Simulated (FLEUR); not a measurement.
# Magnetic state of NdClO from several starts, part 2 of 3

A self-consistent run ends on one state, which hangs on the start. Several orders of NdClO are started in FLEUR and their energies compared.

FLEUR MaX-R8.1; PBE with U = 6.7 eV, J = 0.7 eV on Nd f; all-electron FLAPW, Dirac cores, scalar-relativistic bands.

So far, largest spin moment in the muffin-tin sphere (μB): step 2 (start 1: ferro ++) 3.

## (3) Run 2 (antiferro +-)

Another pattern of signs weighs the neighbour shells otherwise.

inp.xml reads:

```
<?xml version="1.0" encoding="UTF-8" standalone="no"?>
<fleurInput fleurInputVersion="0.39">
   <comment>
      NdClO
   </comment>
   <calculationSetup>
      <cutoffs Kmax="3.85" Gmax="11.6" GmaxXC="11.6" numbands="0"/>
      <scfLoop itmax="130" minDistance="0.0001" maxIterBroyd="15" imix="Anderson" alpha="0.05" precondParam="0.0" spinf="2.0" sdNocoIR="T"/>
      <coreElectrons ctail="T" frcor="F" kcrel="0" coretail_lmax="0"/>
      <xcFunctional name="pbe" relativisticCorrections="F"/>
      <magnetism jspins="2"/>
      <soc l_soc="F" theta="0.0" phi="0.0" spav="F"/>
      <expertModes spex="0" secvar="F"/>
      <geometryOptimization l_f="F" forcealpha="1.0" forcemix="BFGS" epsdisp="0.00001" epsforce="0.00001"/>
      <ldaU l_linMix="F" mixParam="0.05" spinf="1.0"/>
   </calculationSetup>
   <cell>
      <bzIntegration valenceElectrons="54.0" mode="hist" fermiSmearingEnergy="0.00293995">
         <kPointListSelection listName="default-1"/>
         <xi:include xmlns:xi="http://www.w3.org/2001/XInclude" href="kpts.xml"> </xi:include>
      </bzIntegration>
      <xi:include xmlns:xi="http://www.w3.org/2001/XInclude" href="sym.xml"> </xi:include>
      <bulkLattice scale="1.0">
         <bravaisMatrix>
            <row-1>    7.5929195686427988     0.0000000000000000     0.0000000000000000</row-1>
            <row-2>    0.0000000000000000     7.5929195686427988     0.0000000000000000</row-2>
            <row-3>    0.0000000000000000     0.0000000000000000    12.8161225770371985</row-3>
         </bravaisMatrix>
      </bulkLattice>
   </cell>
   <atomSpecies>
      <species name="Neodymium 3.001" element="Nd" atomicNumber="60">
         <mtSphere radius="2.77" gridPoints="915" logIncrement="0.014"/>
         <atomicCutoffs lmax="10" lnonsphr="8"/>
         <electronConfig flipSpins="F">
            <coreConfig>(1s1/2) (2s1/2) (2p1/2) (2p3/2) (3s1/2) (3p1/2) (3p3/2) (4s1/2) (3d3/2) (3d5/2) (4p1/2) (4p3/2) (4d3/2) (4d5/2)</coreConfig>
            <valenceConfig>(5s1/2) (5p1/2) (5p3/2) (6s1/2) (4f5/2) (4f7/2)</valenceConfig>
            <stateOccupation state="(4f5/2)" spinUp="1.2147857142857" spinDown="0.4995"/>
            <stateOccupation state="(4f7/2)" spinUp="2.2857142857143" spinDown="0.0"/>
         </electronConfig>
         <energyParameters s="6" p="6" d="5" f="4"/>
         <ldaU l="3" U="6.7" J="0.7" l_amf="F"/>
         <lo type="SCLO" l="0" n="5" eDeriv="0"/>
         <lo type="SCLO" l="1" n="5" eDeriv="0"/>
      </species>
      <species name="Neodymium -3.001" element="Nd" atomicNumber="60">
         <mtSphere radius="2.77" gridPoints="915" logIncrement="0.014"/>
         <atomicCutoffs lmax="10" lnonsphr="8"/>
         <electronConfig flipSpins="F">
            <coreConfig>(1s1/2) (2s1/2) (2p1/2) (2p3/2) (3s1/2) (3p1/2) (3p3/2) (4s1/2) (3d3/2) (3d5/2) (4p1/2) (4p3/2) (4d3/2) (4d5/2)</coreConfig>
            <valenceConfig>(5s1/2) (5p1/2) (5p3/2) (6s1/2) (4f5/2) (4f7/2)</valenceConfig>
            <stateOccupation state="(4f5/2)" spinUp="0.4995" spinDown="1.2147857142857"/>
            <stateOccupation state="(4f7/2)" spinUp="0.0" spinDown="2.2857142857143"/>
         </electronConfig>
         <energyParameters s="6" p="6" d="5" f="4"/>
         <ldaU l="3" U="6.7" J="0.7" l_amf="F"/>
         <lo type="SCLO" l="0" n="5" eDeriv="0"/>
         <lo type="SCLO" l="1" n="5" eDeriv="0"/>
      </species>
      <species name="Chlorine (Cl)" element="Cl" atomicNumber="17">
         <mtSphere radius="2.8" gridPoints="925" logIncrement="0.013"/>
         <atomicCutoffs lmax="10" lnonsphr="8"/>
         <electronConfig flipSpins="F">
            <coreConfig>(1s1/2) (2s1/2) (2p1/2) (2p3/2)</coreConfig>
            <valenceConfig>(3s1/2) (3p1/2) (3p3/2)</valenceConfig>
            <stateOccupation state="(3p1/2)" spinUp="0.833333" spinDown="0.833333"/>
            <stateOccupation state="(3p3/2)" spinUp="1.666667" spinDown="1.666667"/>
         </electronConfig>
         <energyParameters s="3" p="3" d="3" f="4"/>
      </species>
      <species name="Oxygen (O)" element="O" atomicNumber="8">
         <mtSphere radius="1.56" gridPoints="517" logIncrement="0.021"/>
         <atomicCutoffs lmax="6" lnonsphr="4"/>
         <electronConfig flipSpins="F">
            <coreConfig>(1s1/2)</coreConfig>
            <valenceConfig>(2s1/2) (2p1/2) (2p3/2)</valenceConfig>
            <stateOccupation state="(2p1/2)" spinUp="0.666667" spinDown="0.666667"/>
            <stateOccupation state="(2p3/2)" spinUp="1.333333" spinDown="1.333333"/>
         </electronConfig>
         <energyParameters s="2" p="2" d="3" f="4"/>
      </species>
   </atomSpecies>
   <atomGroups>
      <atomGroup species="Neodymium 3.001">
         <relPos label="                   1">.0000000000 1.000/2.000 .1800000000</relPos>
         <force calculate="T" relaxXYZ="TTT"/>
      </atomGroup>
      <atomGroup species="Neodymium -3.001">
         <relPos label="                   2">1.000/2.000 .0000000000 -.1800000000</relPos>
         <force calculate="T" relaxXYZ="TTT"/>
      </atomGroup>
      <atomGroup species="Chlorine (Cl)">
         <relPos label="                   3">.0000000000 1.000/2.000 -9.000/25.000</relPos>
         <force calculate="T" relaxXYZ="TTT"/>
      </atomGroup>
      <atomGroup species="Chlorine (Cl)">
         <relPos label="                   4">1.000/2.000 .0000000000 9.000/25.000</relPos>
         <force calculate="T" relaxXYZ="TTT"/>
      </atomGroup>
      <atomGroup species="Oxygen (O)">
         <relPos label="                   5">.0000000000 .0000000000 .0000000000</relPos>
         <relPos label="                   6">1.000/2.000 1.000/2.000 .0000000000</relPos>
         <force calculate="T" relaxXYZ="TTT"/>
      </atomGroup>
   </atomGroups>
   <output dos="F" band="F" slice="F">
      <bandDOS minEnergy="-.5*Htr" maxEnergy="0.5*Htr" sigma="0.015" storeEVData="T"/>
      <plotting iplot="0" polar="F">
         <plot TwoD="T" vec1="  1.0  0.0  0.0" vec2="  0.0  1.0  0.0" vec3="  0.0  0.0  1.0" zero="  0.0  0.0  0.0" file="plot"/>
      </plotting>
      <moessbauerParams electricFieldGradient="F" isomerShift="F" coreHyperfine="F" valenceHyperfine="F"/>
   </output>
</fleurInput>
```

crystal.txt reads:

```
NdClO
&input film=F cartesian=F /
4.01800000000  0.00000000000  0.00000000000
0.00000000000  4.01800000000  0.00000000000
0.00000000000  0.00000000000  6.78200000000
1.8897261246
1.0 1.0 1.0

6
60 0.00000000000  0.50000000000  0.18000000000 : 3.001
60 0.50000000000  0.00000000000  0.82000000000 : -3.001
17 0.00000000000  0.50000000000  0.64000000000
17 0.50000000000  0.00000000000  0.36000000000
8 0.00000000000  0.00000000000  0.00000000000
8 0.50000000000  0.50000000000  0.00000000000

&kpt div1=6 div2=6 div3=6 gamma=T /
```

On the command line:

```
$ OMP_NUM_THREADS=1 inpgen -f crystal.txt > inpgen.log  # inp.xml is then edited as shown
$ OMP_NUM_THREADS=1 mpirun -n 4 fleur_MPI > fleur.log
```

Output:

```text
[banner, memory and clock lines left out]
Welcome to FLEUR        (www.flapw.de)
      MaX-Release 8.1          (www.max-centre.eu)

 ========== k-point set info ==========
 Selected k-point list: default-1
 k-point list type: mesh
 6 x 6 x 6
 Number of k points: 40

 ------------Calculation Setup---------------------------
 Number of PE/node        :            4
 Number of OMP-threads    :            1
 k-points in parallel     :            4
 pe's per k-point         :            1
 No of k-point loops      :           10
 Eigenvalue solver        :       lapack
 Number of basis functions:          766
 Approximate size of matrices (H+S) per k-point:         0.017 GB
 Iteration:     1   Distance:      37.62745793 me/bohr^3
 Iteration:     2   Distance:      34.28222059 me/bohr^3
 Iteration:     3   Distance:      23.06395648 me/bohr^3
 Iteration:     4   Distance:      19.17497321 me/bohr^3
 Iteration:     5   Distance:       6.33253133 me/bohr^3
 Iteration:     6   Distance:       5.94171252 me/bohr^3
 Iteration:     7   Distance:       1.29775068 me/bohr^3
 Iteration:     8   Distance:       1.02969898 me/bohr^3
 Iteration:     9   Distance:       0.23944132 me/bohr^3
 Iteration:    10   Distance:       0.10385118 me/bohr^3
 Iteration:    11   Distance:       0.07580612 me/bohr^3
 Iteration:    12   Distance:       0.02018492 me/bohr^3
 Iteration:    13   Distance:       0.01792538 me/bohr^3
 Iteration:    14   Distance:       0.01222637 me/bohr^3
 Iteration:    15   Distance:       0.00881747 me/bohr^3
 Iteration:    16   Distance:       0.00731149 me/bohr^3
 Iteration:    17   Distance:       0.00264247 me/bohr^3
 Iteration:    18   Distance:       0.00176200 me/bohr^3
 Iteration:    19   Distance:       0.00082637 me/bohr^3
 Iteration:    20   Distance:       0.00078244 me/bohr^3
 Iteration:    21   Distance:       0.00040332 me/bohr^3
 Iteration:    22   Distance:       0.00010099 me/bohr^3
 Iteration:    23   Distance:       0.00003268 me/bohr^3

 ********************************************************************
 Run finished successfully
 Stop message:
   all done
 ********************************************************************

--- out.xml (last complete iteration) ---
<iteration numberForCurrentRun="   23" overallNumber="   23">
         [... left out ...]
         <bandgap value="4.3160500861" units="eV"/>
         <sumValenceSingleParticleEnergies value="-5.3296239482" units="Htr"/>
         <FermiEnergy value="0.2509129646" units="Htr"/>
         <valenceDensity>
            <mtCharges spin="1">
               <mtCharge atomType="1" total="7.4005336" s="1.0425472" p="2.9269759" d="0.3672946" f="3.0432543"/>
               <mtCharge atomType="2" total="4.3981523" s="1.0390571" p="2.9146582" d="0.3320543" f="0.0919685"/>
               <mtCharge atomType="3" total="3.4903878" s="0.9594633" p="2.4998162" d="0.0232030" f="0.0055806"/>
               <mtCharge atomType="4" total="3.4884002" s="0.9593591" p="2.4962165" d="0.0242749" f="0.0059561"/>
               <mtCharge atomType="5" total="2.5300505" s="0.7762330" p="1.7501388" d="0.0031237" f="0.0004680"/>
            </mtCharges>
            <mtCharges spin="2">
               <mtCharge atomType="1" total="4.3981523" s="1.0390571" p="2.9146582" d="0.3320543" f="0.0919685"/>
               <mtCharge atomType="2" total="7.4005336" s="1.0425472" p="2.9269759" d="0.3672946" f="3.0432543"/>
               <mtCharge atomType="3" total="3.4884002" s="0.9593591" p="2.4962165" d="0.0242749" f="0.0059561"/>
               <mtCharge atomType="4" total="3.4903878" s="0.9594633" p="2.4998162" d="0.0232030" f="0.0055806"/>
               <mtCharge atomType="5" total="2.5300505" s="0.7762330" p="1.7501388" d="0.0031237" f="0.0004680"/>
            </mtCharges>
            <spinDependentCharge spin="1" total="27.0000000" interstitial="3.1624250" mtSpheres="23.8375750"/>
            <spinDependentCharge spin="2" total="27.0000000" interstitial="3.1624250" mtSpheres="23.8375750"/>
            <totalCharge value="54.0000000000"/>
         </valenceDensity>
         [... left out ...]
         <magneticMomentsInMTSpheres units="muBohr">
            <globalMagMoment atomType="1" vec="0.00000   0.00000   3.00238"/>
            <localMagMoment atomType="1" vec="0.00000   0.00000   3.00238"/>
            <globalMagMoment atomType="2" vec="0.00000   0.00000  -3.00238"/>
            <localMagMoment atomType="2" vec="0.00000   0.00000  -3.00238"/>
            <globalMagMoment atomType="3" vec="0.00000   0.00000   0.00199"/>
            <localMagMoment atomType="3" vec="0.00000   0.00000   0.00199"/>
            <globalMagMoment atomType="4" vec="0.00000   0.00000  -0.00199"/>
            <localMagMoment atomType="4" vec="0.00000   0.00000  -0.00199"/>
            <globalMagMoment atomType="5" vec="0.00000   0.00000   0.00000"/>
            <localMagMoment atomType="5" vec="0.00000   0.00000   0.00000"/>
         </magneticMomentsInMTSpheres>
         [... left out ...]
         <totalEnergy value="   -20334.1442911106" units="Htr">
            <sumOfEigenvalues value="   -12468.2100027747">
               <coreElectrons value="-12462.8803788265"/>
               <valenceElectrons value="-5.3296239482"/>
            </sumOfEigenvalues>
            <densityCoulombPotentialIntegral value="-33639.6220930056"/>
            <densityEffectivePotentialIntegral value="-34317.8730842909"/>
            <chargeDenXCDenIntegral value="-520.0030863200"/>
            <FockExchangeEnergyValence value="0.0000000000"/>
            <FockExchangeEnergyCore value="0.0000000000"/>
         [... left out ...]
            <dftUCorrection value="-0.7183281199"/>
            <tkbTimesEntropy value="0.0000000000"/>
            <freeEnergy value="-20334.1442911106"/>
            <extrapolationTo0K value="-20334.1442911106"/>
         </totalEnergy>
         [... left out ...]
         <ldaUDensityMatrixConvergence>
            <distance spin="1" distance="0.000004"/>
            <distance spin="2" distance="0.000004"/>
         </ldaUDensityMatrixConvergence>
         <densityConvergence units="me/bohr^3">
            <chargeDensity spin="1" distance="0.0000171604"/>
            <chargeDensity spin="2" distance="0.0000171604"/>
            <overallChargeDensity distance="0.0000326756"/>
            <spinDensity distance="0.0000104984"/>
         </densityConvergence>
      </iteration>
```

Elapsed: 2.3 min, on 4 MPI ranks of AMD EPYC 9R45, shared host; peak memory 0.55 GiB.

Spin moment in the muffin-tin sphere by atom:

```tsv
atom	spin moment in the muffin-tin sphere (μB)
Nd1	3.00
Nd2	-3.00
Cl3	0.00
Cl4	0.00
O5	0.00
O6	0.00
```

This step gave:

* free energy: -553320.2543 eV
* program's band gap on this mesh (in a metal only a level spacing): 4.316 eV
* magnetization: 0 μB
* final state: antiferromagnetic

It lies 0.409 meV a seeded atom under the first start, and its largest moment is 3.00 μB against 3 μB.

## (4) Ranking

Free energies are divided by the number of seeded atoms.

Orders:

```tsv
start	final state	typed order kept	energy over the lowest (meV a seeded atom)	largest sphere moment (μB)	net moment (μB a primitive cell)	mesh matched	CPU time (s)
ferro ++	ferromagnetic	yes	0.4087	3	6	yes	264.4
antiferro +-	antiferromagnetic	yes	0	3.002	0	yes	553.6
```

(Continued in part 3 of 3.)

[Logs and program files are shortened in this print: banners, set-up blocks, solver, clock and traceback lines can be left out without a mark of their own.]

[Logs are printed without paths, hosts, clocks, repeated set-up lines and the standing remarks that a program may print on its own settings, such as how far it seeks lower states.]

[Hosts, paths, dates, database ids (printed as entryN), source tags and the programs' standing remarks are cut or masked in the printed files.]

[Where a cell is said to come from a database of computed structures, the database is the Materials Project.]
